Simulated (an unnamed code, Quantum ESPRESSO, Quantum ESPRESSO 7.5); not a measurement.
## Al(111) under a row of overlayers

Which overlayers raise and which lower the work function of Al(111), and does electronegativity predict it?

Calculated with Quantum ESPRESSO 7.5; plane-wave DFT, PBE, GBRV ultrasoft pseudopotentials (geometry by the unnamed code with PAW datasets; geometry under PBE).

The experiments to compare with:

For Al (clean (111) face), “Properties of real metallic surfaces: Effects of density functional semilocality and van der Waals nonlocality” (2017, arxiv:1702.08515) quotes earlier work: work function (clean (111) face) 4.32 eV.

This is a report of a sequence of runs, with most program output left out.

## Step 1: Set-up

The cell holds 5 atoms: 5 Al. Cell: a = 2.864 Å, b = 2.864 Å, c = 25.353 Å, α = 90.0°, β = 90.0°, γ = 60.0°. It derives from Al. Vacuum lies along c.

This is the clean slab. Each overlayer is one atom a surface cell, set on the fcc site and held there by symmetry.

This run has no spin polarisation although its electron count is odd. A spin-polarised state was not tried and may lie lower.

## Step 2: Relaxation with the unnamed code, clean face

The geometry comes first, from a plane-wave PAW code, so that the later runs on this slab share one structure.

Input file input.yaml:

```yaml
crystal:
  lattice:
    - [2.8637824638, 0.0, 0.0]
    - [1.4318912319, 2.4801083646, 0.0]
    - [0.0, 0.0, 25.3530743609]
  atoms:
    - { symbol: Al, position: [0.6666666667, 0.6666666667, 0.315543586] }
    - { symbol: Al, position: [0.0, 0.0, 0.407771793] }
    - { symbol: Al, position: [0.3333333333, 0.3333333333, 0.5] }
    - { symbol: Al, position: [0.6666666667, 0.6666666667, 0.592228207] }
    - { symbol: Al, position: [0.0, 0.0, 0.684456414] }
kpoints:
  mp_grid: { grid: [12, 12, 1] }
hamiltonian:
  xc: pbe
scf:
  occupations: { method: fermi_dirac, width: 0.1 }
  convergence: { dr2_threshold: 1.0e-08 }
efield:
  axis: 3
  dipole_correction: true
  ramp_position: 0.97
  ramp_width: 0.04
relax:
  f_tol: 0.01
  constraints: [{ sites: [0, 1, 2] }]
output:
  write_potential: true
  write_density: true
  volumetric_format: npy
```

On the command line:

```sh
$ dft run input.yaml --threads 2 --pin off --max-ram 4096MiB --backend cpu --events-out ev --progress --plain --runs-dir out
```

Elapsed: 5 s, on 2 threads of Arm Neoverse V2, shared host; peak memory 0.35 GiB.

The steps of the relaxation:

```tsv
step	energy less that of the first step (eV)	largest force component (eV/Å)
1	0.0000	0.0775
2	-0.0007	0.0241
3	-0.0007	0.0006
```

Forces are held to the 6 operations that the run works with; a distortion that breaks them can't arise in this run.

The atoms that moved most (Å):

```tsv
atom	dx	dy	dz	length
Al5	0.000	0.000	0.014	0.014
Al4	0.000	0.000	-0.008	0.008
```

The relaxed structure:

```cif
data_structure
_symmetry_space_group_name_H-M 'P 1'
_symmetry_Int_Tables_number 1
_cell_length_a 2.8638
_cell_length_b 2.8638
_cell_length_c 25.3531
_cell_angle_alpha 90.000
_cell_angle_beta 90.000
_cell_angle_gamma 60.000
_cell_volume 180.07
loop_
_atom_site_label
_atom_site_type_symbol
_atom_site_fract_x
_atom_site_fract_y
_atom_site_fract_z
_atom_site_occupancy
Al1 Al 0.66667 0.66667 0.31554 1
Al2 Al 0.00000 0.00000 0.40777 1
Al3 Al 0.33333 0.33333 0.50000 1
Al4 Al 0.66667 0.66667 0.59190 1
Al5 Al 0.00000 0.00000 0.68503 1
```

 Held were the atoms numbered 1, 2 and 3; the forces quoted are those on the free ones.

This step gave:

```
free energy                     : -2686.8254 eV
energy at zero smearing         : -2686.7907 eV
smearing term TS                : 0.06927 eV
Fermi energy                    : 1.466 eV
symmetry operations             : 6
work function of the upper face : 4.115 eV
work function of the lower face : 4.121 eV
dipole along the normal         : 2.10e-4 e·Å
```

## Step 3: Ground state, clean face

The effective screening medium with bc1 puts vacuum on both sides and removes the images along the normal. The slab must sit about z = 0, symmetry is kept, and the .esm1 file holds the planar potential.

Level of this step: plane-wave DFT, PBE, GBRV ultrasoft pseudopotentials (Quantum ESPRESSO 7.5).

Input file clean.esm.in:

```
&control
  prefix = 'clean.esm'
  outdir = './out'
  pseudo_dir = './pseudo'
  calculation = 'scf'
  tprnfor = .true.
/
&system
  ibrav = 0
  nat = 5
  ntyp = 1
  ecutwfc = 40
  ecutrho = 200
  occupations = 'smearing'
  smearing = 'mv'
  degauss = 0.02
  assume_isolated = 'esm'
  esm_bc = 'bc1'
/
&electrons
  conv_thr = 1e-07
  mixing_beta = 0.4
  electron_maxstep = 120
  mixing_mode = 'local-TF'
/
ATOMIC_SPECIES
  Al  26.9815  al_pbe_v1.uspp.F.UPF
CELL_PARAMETERS angstrom
  2.86378246382125 0.00000000000000 0.00000000000000
  1.43189123191063 2.48010836458159 0.00000000000000
  0.00000000000000 0.00000000000000 25.35307436090000
ATOMIC_POSITIONS crystal
  Al  0.666666666667 0.666666666667 -0.184741999732
  Al  0.000000000000 0.000000000000 -0.092513792732
  Al  0.333333333333 0.333333333333 -0.000285585732
  Al  0.666666666667 0.666666666667 0.091613756870
  Al  0.000000000000 -0.000000000000 0.184741999732
K_POINTS automatic
  12 12 1 0 0 0
```

On the command line:

```sh
$ OMP_NUM_THREADS=1 mpirun -n 2 pw.x -nk 2 -in clean.esm.in > clean.esm.out
```

Read from the output:

- free energy: -455.6024 eV
- Fermi energy: -4.106 eV
- vacuum line at the lower end of the cell, over the Fermi level: 4.108 eV
- vacuum line at the upper end of the cell, over the Fermi level: 4.104 eV

The potential energy, planar mean oscillates, so the rows of the table below give means over windows of 2.35 Å about each position, cut where the curve ends. Its maxima inside the range that stand out by 2 % of the span (Å: eV): -3.5: -0.479, -1.2: -0.453, 1.2: -0.504, 3.5: -0.360. Its minima: -4.7: -14.2, -2.4: -14.2, 0.0: -14.2, 2.4: -14.2, 4.7: -14.2.

Electrostatic potential energy of an electron; zero at the Fermi level. The potential energy, planar mean by z; means over each step:

```tsv
z (Å)	potential energy, planar mean (eV)
-11.50	4.11
-9.15	4.11
-6.80	3.27
-4.46	-6.66
-2.11	-6.71
0.24	-6.73
2.59	-6.68
4.94	-6.21
7.29	3.85
9.64	4.10
11.99	4.10
```

The vacuum levels are read from the outermost 0.7 Å of the cell on either side.

The run needed 30 iterations to bring the estimated error under 1e-07 Ry; the largest force on any atom, held or free, is 0.07 eV/Å.

Inside the slab this potential holds the local part of the pseudopotentials, which can be repulsive at the nuclei; only its value in the vacuum has a meaning of its own.

## Step 4: Projections on atomic orbitals, clean face

projwfc.x splits the states by atom and orbital; the spilling says how much the atomic basis misses.

Input file clean.pdos.in:

```
&projwfc
  prefix = 'clean.esm'
  outdir = './out'
  filpdos = 'clean.pdos'
  Emin = -12.106
  Emax = -0.106
  DeltaE = 0.1
  ngauss = 0
  degauss = 0.01
/
```

On the command line:

```sh
$ OMP_NUM_THREADS=1 mpirun -n 2 projwfc.x -in clean.pdos.in > clean.pdos.out
```

Numbers from this step:

- spilling of the projection: 0.016

Projected DOS an atom over height of the atomic layer and energy from the Fermi level. Columns are the atomic layers from the bottom up.

Values in states/eV, 22 rows by 5 columns, each cell a mean:
```
0.535 0.419 0.600 0.413 0.540
0.474 0.423 0.304 0.426 0.476
0.447 0.358 0.338 0.359 0.450
0.435 0.368 0.342 0.368 0.436
0.497 0.420 0.419 0.422 0.496
0.540 0.461 0.491 0.461 0.542
0.308 0.232 0.270 0.233 0.309
0.424 0.344 0.349 0.347 0.428
0.318 0.331 0.241 0.335 0.313
0.396 0.364 0.409 0.362 0.396
0.518 0.470 0.562 0.469 0.524
0.294 0.225 0.197 0.228 0.293
0.306 0.336 0.287 0.337 0.304
0.428 0.385 0.374 0.386 0.429
0.250 0.275 0.375 0.270 0.252
0.245 0.223 0.159 0.225 0.243
0.370 0.363 0.335 0.365 0.373
0.203 0.225 0.260 0.224 0.206
0.195 0.242 0.255 0.239 0.195
0.315 0.292 0.258 0.295 0.322
0.156 0.219 0.242 0.215 0.155
0.184 0.230 0.238 0.230 0.187
```
Columns: height of the atomic layer (Å) from -4.68 to 4.68; rows upwards: energy from the Fermi level (eV) from -8.00 to 1.40.

The atomic orbitals miss 1.6 % of the occupied states; for empty states the projections can miss much more.

## Step 5: Relaxation with the unnamed code, C overlayer

Level of this step: plane-wave DFT, PBE, unnamed-code PAW (unnamed code).

System of this step: Al(111), 5 layers, one monolayer of C on fcc sites. The cell holds 6 atoms: 5 Al and 1 C. Its edges and angles: a = 2.864 Å, b = 2.864 Å, c = 28.353 Å, α = 90.0°, β = 90.0°, γ = 60.0°. It derives from Al. Vacuum lies along c.

input.yaml, the sections that differ from step 2:

```yaml
crystal:
  lattice:
    - [2.8637824638, 0.0, 0.0]
    - [1.4318912319, 2.4801083646, 0.0]
    - [0.0, 0.0, 28.3530743609]
  atoms:
    - { symbol: Al, position: [0.6666666667, 0.6666666667, 0.2927372141] }
    - { symbol: Al, position: [0.0, 0.0, 0.3752068807] }
    - { symbol: Al, position: [0.3333333333, 0.3333333333, 0.4576765474] }
    - { symbol: Al, position: [0.6666666667, 0.6666666667, 0.540146214] }
    - { symbol: Al, position: [0.0, 0.0, 0.6226158806] }
    - { symbol: C, position: [0.3333333333, 0.3333333333, 0.6603913568] }
# kpoints, hamiltonian, scf, efield, relax, output: as in step 2
```

On the command line:

```sh
$ dft run input.yaml --threads 2 --pin off --max-ram 4096MiB --backend cpu --events-out ev --progress --plain --runs-dir out
```

It took 9.9 s on 2 threads; peak memory 0.39 GiB.

The steps of the relaxation:

```tsv
step	energy less that of the first step (eV)	largest force component (eV/Å)
1	0.0000	0.3142
2	-0.0121	0.0980
3	-0.0131	0.0458
4	-0.0133	0.0007
```

The atoms that moved most (Å):

```tsv
atom	dx	dy	dz	length
Al5	0.000	0.000	0.084	0.084
C6	0.000	0.000	0.073	0.073
Al4	0.000	0.000	-0.022	0.022
```

The relaxed structure:

```xyz
6
Lattice="2.8638 0.0000 0.0000 1.4319 2.4801 0.0000 0.0000 0.0000 28.3531" Properties=species:S:1:pos:R:3
Al    2.8638    1.6534    8.3000
Al    0.0000    0.0000   10.6383
Al    1.4319    0.8267   12.9765
Al    2.8638    1.6534   15.2928
Al    0.0000    0.0000   17.7368
C     1.4319    0.8267   18.7968
```

The relaxation lowers the energy by 2 meV an atom. Held were the atoms numbered 1, 2 and 3; the forces quoted are those on the free ones.

Read from the output:

* free energy: -2934.3617 eV
* energy at zero smearing: -2934.3137 eV
* smearing term TS: 0.09588 eV
* Fermi energy: 0.3413 eV
* work function of the upper face: 7.009 eV
* work function of the lower face: 4.096 eV
* dipole along the normal: -0.1143 e·Å

## Step 6: Ground state, C overlayer

Level of this step: plane-wave DFT, PBE, GBRV ultrasoft pseudopotentials (Quantum ESPRESSO 7.5).

Input file C.esm.in:

```
&control
  prefix = 'C.esm'
  outdir = './out'
  pseudo_dir = './pseudo'
  calculation = 'scf'
  tprnfor = .true.
/
&system
  ibrav = 0
  nat = 6
  ntyp = 2
  ecutwfc = 40
  ecutrho = 200
  occupations = 'smearing'
  smearing = 'mv'
  degauss = 0.02
  assume_isolated = 'esm'
  esm_bc = 'bc1'
/
&electrons
  conv_thr = 1e-07
  mixing_beta = 0.4
  electron_maxstep = 120
  mixing_mode = 'local-TF'
/
ATOMIC_SPECIES
  Al  26.9815  al_pbe_v1.uspp.F.UPF
  C   12.0110  c_pbe_v1.2.uspp.F.UPF
CELL_PARAMETERS angstrom
  2.86378246382125 0.00000000000000 0.00000000000000
  1.43189123191063 2.48010836458159 0.00000000000000
  0.00000000000000 0.00000000000000 28.35307436090000
ATOMIC_POSITIONS crystal
  Al  0.666666666667 0.666666666667 -0.185109237599
  Al  0.000000000000 0.000000000000 -0.102639570999
  Al  0.333333333333 0.333333333333 -0.020169904299
  Al  0.666666666667 0.666666666667 0.061522366455
  Al  0.000000000000 -0.000000000000 0.147721907667
  C   0.333333333333 0.333333333333 0.185109237599
K_POINTS automatic
  12 12 1 0 0 0
```

On the command line:

```sh
$ OMP_NUM_THREADS=1 mpirun -n 2 pw.x -nk 2 -in C.esm.in > C.esm.out
```

This step gave:

| Item | Value |
| --- | --- |
| free energy | -608.4948 eV |
| Fermi energy | -5.580 eV |
| vacuum line at the lower end of the cell, over the Fermi level | 4.125 eV |
| vacuum line at the upper end of the cell, over the Fermi level | 7.035 eV |

The potential energy, planar mean oscillates, so the rows of the table below give means over windows of 2.33 Å about each position, cut where the curve ends. Its maxima inside the range that stand out by 2 % of the span (Å: eV): -4.1: -0.453, -1.8: -0.395, 0.6: -0.562, 2.9: 0.0257, 4.8: -9.02. Its minima: -5.2: -14.1, -2.9: -14.2, -0.6: -14.2, 1.8: -14.2, 4.2: -13.5, 5.1: -9.99.

Electrostatic potential energy of an electron; zero at the Fermi level. Potential energy, planar mean against z; means over each step:

```tsv
z (Å)	potential energy, planar mean (eV)
-12.95	4.13
-10.62	4.13
-8.29	4.04
-5.96	-4.63
-3.63	-6.71
-1.30	-6.70
1.03	-6.81
3.36	-5.97
5.69	-1.58
8.02	7.01
10.35	7.04
12.68	7.04
```

The covered face stands at 7.04 eV against 4.10 eV when clean.

Inside the slab this potential holds the local part of the pseudopotentials, which can be repulsive at the nuclei; only its value in the vacuum has a meaning of its own.

## Step 7: Projections on atomic orbitals, C overlayer

Input file C.pdos.in:

```
&projwfc
  prefix = 'C.esm'
  outdir = './out'
  filpdos = 'C.pdos'
  Emin = -13.58
  Emax = -1.58
  DeltaE = 0.1
  ngauss = 0
  degauss = 0.01
/
```

On the command line:

```sh
$ OMP_NUM_THREADS=1 mpirun -n 2 projwfc.x -in C.pdos.in > C.pdos.out
```

Read from the output:

| Property | Result |
| --- | --- |
| spilling of the projection | 0.0149 |

Projected DOS an atom over height of the atomic layer and energy from the Fermi level. Columns are the atomic layers from the bottom up.

Ten even steps from '0' (0.01 states/eV) to '9' (1.22 states/eV), each cell a mean:
```
432315
332417
332319
433319
433315
222228
212215
332425
323314
333223
122113
322312
322323
222223
122212
221322
112200
122200
222200
110100
122100
121200
```
Columns: height of the atomic layer (Å) from -5.25 to 5.25 (not evenly spaced); rows upwards: energy from the Fermi level (eV) from -8.00 to 1.30.

The atomic orbitals miss 1.5 % of the occupied states; for empty states the projections can miss much more.

## Step 8: Geometry from the unnamed code, N overlayer

Level of this step: plane-wave DFT, PBE, unnamed-code PAW (unnamed code).

System of this step: Al(111), 5 layers, one monolayer of N on fcc sites. The cell holds 6 atoms: 5 Al and 1 N. Its edges and angles: a = 2.864 Å, b = 2.864 Å, c = 28.353 Å, α = 90.0°, β = 90.0°, γ = 60.0°. It derives from Al. Vacuum lies along c.

input.yaml, as its differences from the input of step 5:

```diff
@@ -11,3 +11,3 @@
     - { symbol: Al, position: [0.0, 0.0, 0.6226158806] }
-    - { symbol: C, position: [0.3333333333, 0.3333333333, 0.6603913568] }
+    - { symbol: "N", position: [0.3333333333, 0.3333333333, 0.6570402925] }
 kpoints:
```

On the command line:

```sh
$ dft run input.yaml --threads 2 --pin off --max-ram 4096MiB --backend cpu --events-out ev --progress --plain --runs-dir out
```

It took 20 s on 2 threads; peak memory 0.38 GiB; 39 s of CPU time.

Step by step:

```tsv
step	energy less that of the first step (eV)	largest force component (eV/Å)
1	0.0000	3.4662
2	-0.3677	2.8366
3	-1.0910	1.0453
4	-1.1835	0.3508
5	-1.2019	0.1054
6	-1.2039	0.0179
7	-1.2040	0.0018
8	-1.2040	0.0015
```

Forces are held to the 6 operations that the run works with; a distortion that breaks them can't arise in this run.

The atoms that moved most (Å):

```tsv
atom	dx	dy	dz	length
Al5	0.000	0.000	0.738	0.738
```

The relaxation lowers the energy by 201 meV an atom. Held were the atoms numbered 1, 2 and 3; the forces quoted are those on the free ones.

Numbers from this step:

* free energy: -3071.5912 eV
* energy at zero smearing: -3071.5599 eV
* smearing term TS: 0.06252 eV
* Fermi energy: 0.7680 eV
* work function of the upper face: 5.354 eV
* work function of the lower face: 4.007 eV
* dipole along the normal: -0.05288 e·Å

## Step 9: Ground state, N overlayer

Level of this step: plane-wave DFT, PBE, GBRV ultrasoft pseudopotentials (Quantum ESPRESSO 7.5).

Input file N.esm.in:

```
&control
  prefix = 'N.esm'
  outdir = './out'
  pseudo_dir = './pseudo'
  calculation = 'scf'
  tprnfor = .true.
/
&system
  ibrav = 0
  nat = 6
  ntyp = 2
  ecutwfc = 40
  ecutrho = 200
  occupations = 'smearing'
  smearing = 'mv'
  degauss = 0.02
  assume_isolated = 'esm'
  esm_bc = 'bc1'
/
&electrons
  conv_thr = 1e-07
  mixing_beta = 0.4
  electron_maxstep = 120
  mixing_mode = 'local-TF'
/
ATOMIC_SPECIES
  Al  26.9815  al_pbe_v1.uspp.F.UPF
  N   14.0070  n_pbe_v1.2.uspp.F.UPF
CELL_PARAMETERS angstrom
  2.86378246382125 0.00000000000000 0.00000000000000
  1.43189123191063 2.48010836458159 0.00000000000000
  0.00000000000000 0.00000000000000 28.35307436090000
ATOMIC_POSITIONS crystal
  Al  0.666666666667 0.666666666667 -0.182151840716
  Al  0.000000000000 0.000000000000 -0.099682174116
  Al  0.333333333333 0.333333333333 -0.017212507416
  Al  0.666666666667 0.666666666667 0.065216560977
  Al  -0.000000000000 0.000000000000 0.173746545412
  N   0.333333333333 0.333333333333 0.182151840716
K_POINTS automatic
  12 12 1 0 0 0
```

On the command line:

```sh
$ OMP_NUM_THREADS=1 mpirun -n 2 pw.x -nk 2 -in N.esm.in > N.esm.out
```

Numbers from this step:

| Quantity | Value |
| --- | --- |
| free energy | -730.3737 eV |
| Fermi energy | -4.673 eV |
| vacuum line at the lower end of the cell, over the Fermi level | 3.992 eV |
| vacuum line at the upper end of the cell, over the Fermi level | 5.355 eV |

The potential energy, planar mean oscillates, so the rows of the table below give means over windows of 2.34 Å about each position, cut where the curve ends. Its maxima inside the range that stand out by 2 % of the span (Å: eV): -4.0: -0.489, -1.6: -0.430, 0.7: -0.505, 3.4: 2.14. Its minima: -5.1: -14.1, -2.8: -14.2, -0.5: -14.2, 1.9: -14.1, 5.1: -21.4.

Electrostatic potential energy of an electron; zero at the Fermi level. Table of potential energy, planar mean by z; means over each step:

```tsv
z (Å)	potential energy, planar mean (eV)
-12.95	3.99
-10.61	3.99
-8.27	3.92
-5.93	-4.44
-3.59	-6.76
-1.25	-6.75
1.09	-6.73
3.43	-1.64
5.77	-5.37
8.11	5.33
10.45	5.35
12.79	5.35
```

The covered face stands at 5.35 eV against 4.10 eV when clean.

Inside the slab this potential holds the local part of the pseudopotentials, which can be repulsive at the nuclei; only its value in the vacuum has a meaning of its own.

## Step 10: Projections on atomic orbitals, N overlayer

Input file N.pdos.in:

```
&projwfc
  prefix = 'N.esm'
  outdir = './out'
  filpdos = 'N.pdos'
  Emin = -12.674
  Emax = -0.673
  DeltaE = 0.1
  ngauss = 0
  degauss = 0.01
/
```

On the command line:

```sh
$ OMP_NUM_THREADS=1 mpirun -n 2 projwfc.x -in N.pdos.in > N.pdos.out
```

Numbers from this step:

- spilling of the projection: 0.0134

Projected DOS an atom over height of the atomic layer and energy from the Fermi level. Columns are the atomic layers from the bottom up.

Ten even steps from '_' (0.01 states/eV) to '@' (1.04 states/eV), each cell a mean:
```
------::__
++====++__
==----==__
==----==__
++====++__
::----::__
==----====
--::::--@@
==------@@
--------##
------::++
--::::--==
==----==--
..::::..::
--======::
::....::::
::::::::++
::--------
::::::::__
........__
..::::..__
::::::::__
```
Columns: height of the atomic layer (Å) from -5.16 to 5.05 (not evenly spaced); rows upwards: energy from the Fermi level (eV) from -8.00 to 1.50.

The atomic orbitals miss 1.3 % of the occupied states; for empty states the projections can miss much more.

## Step 11: Geometry from the unnamed code, O overlayer

Level of this step: plane-wave DFT, PBE, unnamed-code PAW (unnamed code).

System of this step: Al(111), 5 layers, one monolayer of O on fcc sites. The cell holds 6 atoms: 5 Al and 1 O. Cell: a = 2.864 Å, b = 2.864 Å, c = 28.353 Å, α = 90.0°, β = 90.0°, γ = 60.0°. It derives from Al. Vacuum lies along c.

input.yaml, as its differences from the input of step 8:

```diff
@@ -11,3 +11,3 @@
     - { symbol: Al, position: [0.0, 0.0, 0.6226158806] }
-    - { symbol: "N", position: [0.3333333333, 0.3333333333, 0.6570402925] }
+    - { symbol: O, position: [0.3333333333, 0.3333333333, 0.6534268099] }
 kpoints:
```

On the command line:

```sh
$ dft run input.yaml --threads 2 --pin off --max-ram 4096MiB --backend cpu --events-out ev --progress --plain --runs-dir out
```

It took 12 s on 2 threads; peak memory 0.39 GiB; 24 s of CPU time.

[end of part 1 of 2]

[Logs are printed without paths, hosts, clocks, repeated set-up lines and the standing remarks that a program may print on its own settings, such as how far it seeks lower states.]

[Hosts, paths, dates, database ids (printed as entryN), source tags and the programs' standing remarks are cut or masked in the printed files.]

[Maps of the electrostatic potential energy from the unnamed code leave out the sawtooth potential of an applied field or a dipole correction, so their vacuum need not be flat; planar profiles and work functions include it.]
